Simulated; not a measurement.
# The vacancy V_N in AlN (F-43m) at charge +2, part 2 of 2

Wanted: the geometry of V_N at charge +2 in AlN (F-43m), and the states that it brings. We take a cell of 64 host atoms with 1 N taken out.

Plane-wave PAW DFT, r2SCAN; relaxation and single points of a defect supercell at fixed charge in a uniform background.

So far: Set-up; Relaxing the atoms, r2SCAN.

## 3. Single point

Level of this step: plane-wave PAW DFT, r2SCAN; single point of a charged defect supercell on the structure relaxed with r2SCAN; PAW set soft_1.

Defect states can disperse in a cell of this size, so the energy is taken again at a 2×2×2 shifted mesh, on the relaxed structure. This run also reports how far each state near the gap is spread, and the spin density at the nuclei.

The sampling is now a 2×2×2 shifted mesh.

Contents of qp2_M1.point/input.yaml:

```yaml
crystal:
  checkpoint: "../qp2_M1.relax.run"
  host: checkpoint
total_charge: 2
basis:
  ecutwfc: 500
  xc_grid: 2
hamiltonian:
  xc: r2scan
  pseudopotentials: { kind: paw, paw: { folder: soft_1 } }
kpoints:
  mp_grid: { grid: [2, 2, 2], shift: [0.5, 0.5, 0.5] }
magnetization:
  spin_polarized: true
  initial_magnetization: 1
  spin_locking: { lock_magnetization: hard }
scf:
  occupations: { method: fermi_dirac, width: 0.01 }
  max_iter: 80
output:
  forces: true
  eigenvalues: true
  charged_corrections:
    epsilon: 4.64
    static_epsilon: 8.51
    defect_position: [0.375, 0.375, 0.375]
  eigenstates: { localisation: true }
  populations: true
  efg: {}
checkpoint:
  read: "../qp2_M1.relax.run"
  write: "../qp2_M1.point.run"
  compress: false
  write_wavefunctions: false
  write_every: 100000
```

On the command line:

```
$ dft run input.yaml --threads 4 --pin off --max-ram 7536MiB --backend cpu --events-out ev --progress --plain --runs-dir out
```

Numbers of over 12 decimals in the logs are rounded to 6 here.

Output:

```text
[...]
Warning: at least one further symmetry operation maps every atom of the structure, as the run holds it, onto an atom to within 2.28e-5 (fractional), and is not used: no operation is sought that the atoms, as the run holds them, miss by more than 2.00e-5, [...]
[...]
crystal.checkpoint: the structure is that of <dir>, a `relax` run, at its step 7: its result, under r2scan at a charge of 2 e; 63 atoms read, 0 with a starting moment; crystal.structure_sha256 for this input is
[...]
Crystal: 63 atoms, lattice volume = 667.380 Å³
Basis set: ecut = 500 eV, 16879 PW (Γ), exchange–correlation on 128×128×128 points (8 copies of the dense FFT grid, shifted against one another)
Bands: 188, of which v1, the nominal top of the filled ones, is band 125 counted from 1 (124 counted from 0)
Symmetry: 1 space group operations
[...]
k-points: 4 of 8 (time reversal used)
[...]
Stability of the state it starts from, as read at its close in the collinear treatment: not read, because the mixer in use, unlike msr1, does not test its closes by its own steps (another_mixer); its run was given moments
Starting moments: Σ|m| = 1 μB on 63 of 63 sites; this step starts from the density that it was given
[...]
SCF iter   9: F=-29337.143647 eV  HF=-29337.143647 eV  |F-HF|=2.62e-9  |Δ(HF+E_count)|=   5.06e-9  Δρ=4.77e-7 (↑4.77e-7 ↓4.57e-7)  dr2=5.98e-9  dr2_τ=2.45e-11  dr2_m=2.63e-11  M=1.000 μB ∫|m|=1.098 μB  ethr=7.24e-12  ⟨swp⟩=2.5  Hψ=2536  notcnv=0
SCF 1 converged in 9 iterations: F = -29337.143647 eV  dr2 = 5.98e-9
[...]
this state was not tested for a lower state beside it, because the mixer in use, unlike msr1, does not test its closes by its own steps (another_mixer; see scf.mixing.algorithm and scf.lower_state_search)
SCF converged after 9 iterations
Magnetization: 1.0000 μB (125.0000 up, 124.0000 down)
Absolute magnetization: 1.1019 μB (∫|ρ↑−ρ↓|, with the PAW one-centre terms)
[...]
Per-site moments (μB) at R_I (Å): [(3.085480414268326e-5, 0.779626), (-6.879504116485114e-5, 0.776744), (-6.896697421783839e-5, 0.776836), [... 60 left out ...]
Free energy (F): -29337.143647 eV
[...]
Internal energy: -29337.143647 eV  (E = F + TS)
E sigma→0 (E₀):  -29337.143647 eV
Fermi energy:    7.936614 (↑ 9.084570, ↓ 7.569489) eV
[...]
--- Forces (eV/Å), atoms counted from 1 ---
  atom   1  Al    -0.01893113    -0.02762355     0.02158457
  atom   2  Al    -0.02179006    -0.02557344     0.01867711
  [... 4 atoms left out ...]
  atom   7  N      0.02417533     0.03014209    -0.02444914
  [... 3 atoms left out ...]
  atom  11  Al    -0.01578241    -0.01494524     0.01691811
  [... 6 atoms left out ...]
  atom  18  Al    -0.01380080    -0.01936604     0.01333916
  [... 3 atoms left out ...]
  atom  22  N      0.00540527     0.02578863    -0.01276071
  [... 10 atoms left out ...]
  atom  33  Al    -0.01145969    -0.01834407     0.01385215
  [... 2 atoms left out ...]
  atom  36  N      0.00945636     0.01073971    -0.02132337
  atom  37  N      0.00991222     0.02716278    -0.00577547
  [... 7 atoms left out ...]
  atom  45  N      0.02883553     0.03665583     0.01024026
  [... 6 atoms left out ...]
  atom  52  N      0.02847727    -0.00531049    -0.03157550
  [... 3 atoms left out ...]
  atom  56  Al    -0.01411472    -0.01973252     0.01595059
  [... 7 atoms left out ...]
  max |Σ_I F_I| component: 1.49e-2 eV/Å
--- PAW observables at the nuclei: V_zz in 10²¹ V/m², potentials from the cell's mean, atoms counted from 1 ---
  [... 12 lines on atoms farther from the defect left out ...]
  atom   7  N  V_zz =    +0.936858   η = 0.6356   by run symmetry: allowed
            electrostatic potential = -516.217921 V   contact ρ = 1411.204103 e/Å³   contact ρ_s (e/Å³): all electrons +0.062362, valence +0.090135
  [... 6 lines on atoms farther from the defect left out ...]
  atom  11  Al V_zz =    +7.727488   η = 0.0094   by run symmetry: allowed
[...]
atom  18  Al V_zz =    +7.723562   η = 0.0089   by run symmetry: allowed
[...]
atom  22  N  V_zz =    +0.935682   η = 0.6326   by run symmetry: allowed
[...]
atom  33  Al V_zz =    +7.721383   η = 0.0084   by run symmetry: allowed
[...]
atom  36  N  V_zz =    +0.934396   η = 0.6327   by run symmetry: allowed
[...]
atom  37  N  V_zz =    +0.935022   η = 0.6340   by run symmetry: allowed
[...]
atom  45  N  V_zz =    +0.934574   η = 0.6288   by run symmetry: allowed
[...]
atom  52  N  V_zz =    +0.935238   η = 0.6297   by run symmetry: allowed
[...]
atom  56  Al V_zz =    +7.817235   η = 0.0014   by run symmetry: allowed
[...]
--- Charged-cell corrections in eV (Makov–Payne, q = +2.000 e, ε = 4.640 of the electrons, 8.510 with the ions) ---
[...]
E_corr1          = +2.015166  (monopole, q²α_M/2εL)
  F Makov-Payne    = n/a  (the rows are of the electrons' constant alone; dft place-levels tells what screens the charge)
[...]
--- Band table (eV; the first three rows and the last of 8) ---
[...]
[... further k-points left out ...]
--- Löwdin populations: 63 sites ---
  site symbol       q [e]    m [muB]
     0     Al      1.8713     0.0005
     1     Al      1.8629    -0.0020
  [... 4 atoms left out ...]
     6      N      6.0259     0.0256
  [... 3 atoms left out ...]
    10     Al      1.9432     0.1545
  [... 6 atoms left out ...]
    17     Al      1.9433     0.1547
  [... 3 atoms left out ...]
    21      N      6.0257     0.0254
  [... 10 atoms left out ...]
    32     Al      1.9434     0.1549
  [... 2 atoms left out ...]
    35      N      6.0257     0.0254
    36      N      6.0257     0.0254
  [... 7 atoms left out ...]
    44      N      6.0261     0.0252
  [... 6 atoms left out ...]
    51      N      6.0261     0.0253
  [... 3 atoms left out ...]
    55     Al      1.9401     0.1504
  [... 7 atoms left out ...]
  spilling = 0.007939 (of n_electrons = 249.000000)
```

Run time: 2 min. Hardware: 4 threads of Arm Neoverse V2, shared host; peak memory 3.5 GiB; 7.6 min of CPU time.

The column dr2 measures how far the density is from self-consistency, as an energy; F and HF (Harris–Foulkes) agree once it is small.

Under r2SCAN at a 2×2×2 shifted mesh the largest force component on this structure is 0.04 eV/Å.

From eigenstates.tsv, first k-point; energies on the run's zero. The participation number counts the atoms that a state is spread over, of 63; bands count from 0.

| spin | band | energy (eV) | occupation | participation | largest share on | share |
| --- | --- | --- | --- | --- | --- | --- |
| down | 118 | 6.093 | 1.00 | 35.2 | N60 | 0.06 |
| down | 119 | 6.331 | 1.00 | 25.6 | N63 | 0.11 |
| down | 120 | 6.332 | 1.00 | 25.7 | N63 | 0.11 |
| down | 121 | 6.344 | 1.00 | 34.0 | N46 | 0.05 |
| down | 122 | 6.452 | 1.00 | 36.5 | N63 | 0.04 |
| down | 123 | 6.454 | 1.00 | 36.5 | N63 | 0.04 |
| down | 124 | 8.674 | 0.00 | 10.9 | Al18 | 0.15 |
| down | 125 | 11.180 | 0.00 | 42.3 | Al56 | 0.08 |
| down | 126 | 11.370 | 0.00 | 49.1 | Al33 | 0.06 |
| down | 127 | 11.371 | 0.00 | 49.1 | Al11 | 0.06 |
| down | 128 | 11.622 | 0.00 | 21.6 | Al56 | 0.15 |
| up | 119 | 6.320 | 1.00 | 25.4 | N63 | 0.11 |
| up | 120 | 6.321 | 1.00 | 25.5 | N63 | 0.11 |
| up | 121 | 6.333 | 1.00 | 33.7 | N46 | 0.05 |
| up | 122 | 6.441 | 1.00 | 36.1 | N63 | 0.05 |
| up | 123 | 6.443 | 1.00 | 36.1 | N63 | 0.05 |
| up | 124 | 7.200 | 1.00 | 13.7 | Al18 | 0.13 |
| up | 125 | 10.973 | 0.00 | 17.6 | Al56 | 0.19 |
| up | 126 | 11.168 | 0.00 | 19.1 | Al33 | 0.15 |
| up | 127 | 11.169 | 0.00 | 19.1 | Al11 | 0.16 |
| up | 128 | 11.384 | 0.00 | 36.6 | Al56 | 0.09 |
| up | 129 | 11.697 | 0.00 | 38.3 | Al33 | 0.09 |

Under r2SCAN at the first k-point of a 2×2×2 shifted mesh, the highest filled state is spin up, spread over 14 of 63 atoms, and the lowest empty one, 1.47 eV above it, is spin down, spread over 11 of 63 atoms.

Valence electrons by atom (Löwdin), nearest atoms first, with the excess over far atoms of the same element, which can also hold differences between inequivalent host sites (the log counts sites from 0):

| atom | distance from the centre (Å) | electrons | excess |
| --- | --- | --- | --- |
| Al33 | 2.11 | 1.943 | 0.072 |
| Al18 | 2.12 | 1.943 | 0.072 |
| Al11 | 2.12 | 1.943 | 0.072 |
| Al56 | 2.12 | 1.940 | 0.068 |
| N52 | 3.09 | 6.026 | -0.007 |
| N37 | 3.09 | 6.026 | -0.007 |
| N45 | 3.09 | 6.026 | -0.007 |
| N36 | 3.09 | 6.026 | -0.007 |

The atoms' spheres hold 0.30 of the 1 μB, none over 0.02 μB.

Isotropic hyperfine couplings from the contact spin densities (Fermi contact term with core polarisation, no dipolar part), the largest:

| atom | isotope | distance from the centre (Å) | contact spin density (e/Å³) | A (MHz) |
| --- | --- | --- | --- | --- |
| Al33 | 27Al | 2.11 | 0.145 | 25.0 |
| Al18 | 27Al | 2.12 | 0.144 | 24.9 |
| Al11 | 27Al | 2.12 | 0.143 | 24.7 |
| Al56 | 27Al | 2.12 | 0.130 | 22.4 |
| Al16 | 27Al | 4.79 | 0.0233 | 4.0 |
| Al32 | 27Al | 4.78 | 0.0233 | 4.0 |
| Al17 | 27Al | 4.79 | 0.0232 | 4.0 |
| Al34 | 27Al | 4.78 | 0.0232 | 4.0 |
| Al19 | 27Al | 4.79 | 0.0232 | 4.0 |
| Al8 | 27Al | 4.79 | 0.0232 | 4.0 |

From the caveats of place-levels on the r2SCAN run of this state at a 2×2×2 shifted mesh, each cut to its opening words:

- charge +2 (1 μB): it parts from the run at its places by a charge that spreads by about 1.9 Å along one vector (1.5 Å or more is wide), by its potential at epsilon 4.64, taken [...]
- charge +2 (1 μB): flagged: stability check not made

## 4. Results

- charge: +2
- total moment: 1.00 μB, locked in the input
- energy gained in the first finished relaxation of this state as set up: 3.02 eV, from the randomly displaced start
- largest displacement from the ideal sites: 0.23 Å
- atoms nearest to the centre: Al 2.11, Al 2.12, Al 2.12, Al 2.12, N 3.09, N 3.09, N 3.09, N 3.09, N 3.09, N 3.09, N 3.09, N 3.09, N 3.09, N 3.09 Å
- correction by place-levels, image charge and alignment (r2SCAN): 0.72 eV
- highest filled state at the first k-point: spin up, spread over 14 of 63 atoms
- lowest empty state at the first k-point: 1.47 eV above it, spin down, spread over 11 of 63 atoms
- largest contact hyperfine coupling: 25 MHz (27Al, Al33)

In words: At charge +2 the cell relaxes by 3.02 eV from its start (a figure that depends in part on that start) in its first finished relaxation; after the last one (r2SCAN) atoms stand up to 0.23 Å from the ideal sites; at the first k-point the highest filled state is spread over 14 of 63 atoms and the lowest empty one lies 1.47 eV above it. place-levels (r2SCAN) holds charge +2 at 1 μB, and puts (+3/+2) at 0.09 eV and (+2/+1) at 0.53 eV above the valence top, with a gap of 3.93 eV. The energy fell by 3.017 eV from the randomly displaced start; against the sites as typed, Al56 ends farthest off, by 0.23 Å, once the mean shift is taken out. Against a neutral run at the same places, place-levels reads the difference in charge as wide (1.87 Å where it is widest against the cell, wide from 1.51 Å); the carrier so read can be that of either run. Limits: the images are only 8.7 Å apart; r2SCAN makes the gap too small and tends to spread out bound carriers.

[Logs are printed without paths, hosts, clocks, repeated set-up lines and the standing remarks that a program may print on its own settings, such as how far it seeks lower states.]

[Hosts, paths, dates, database ids (printed as entryN), source tags and the programs' standing remarks are cut or masked in the printed files.]

[A defect's name tells the site on which it was built; relaxed atoms can leave that site.]

[For some hosts the program warned that the k-mesh of the response run may be too coarse for force constants and the static dielectric constant; such warnings are not shown here.]
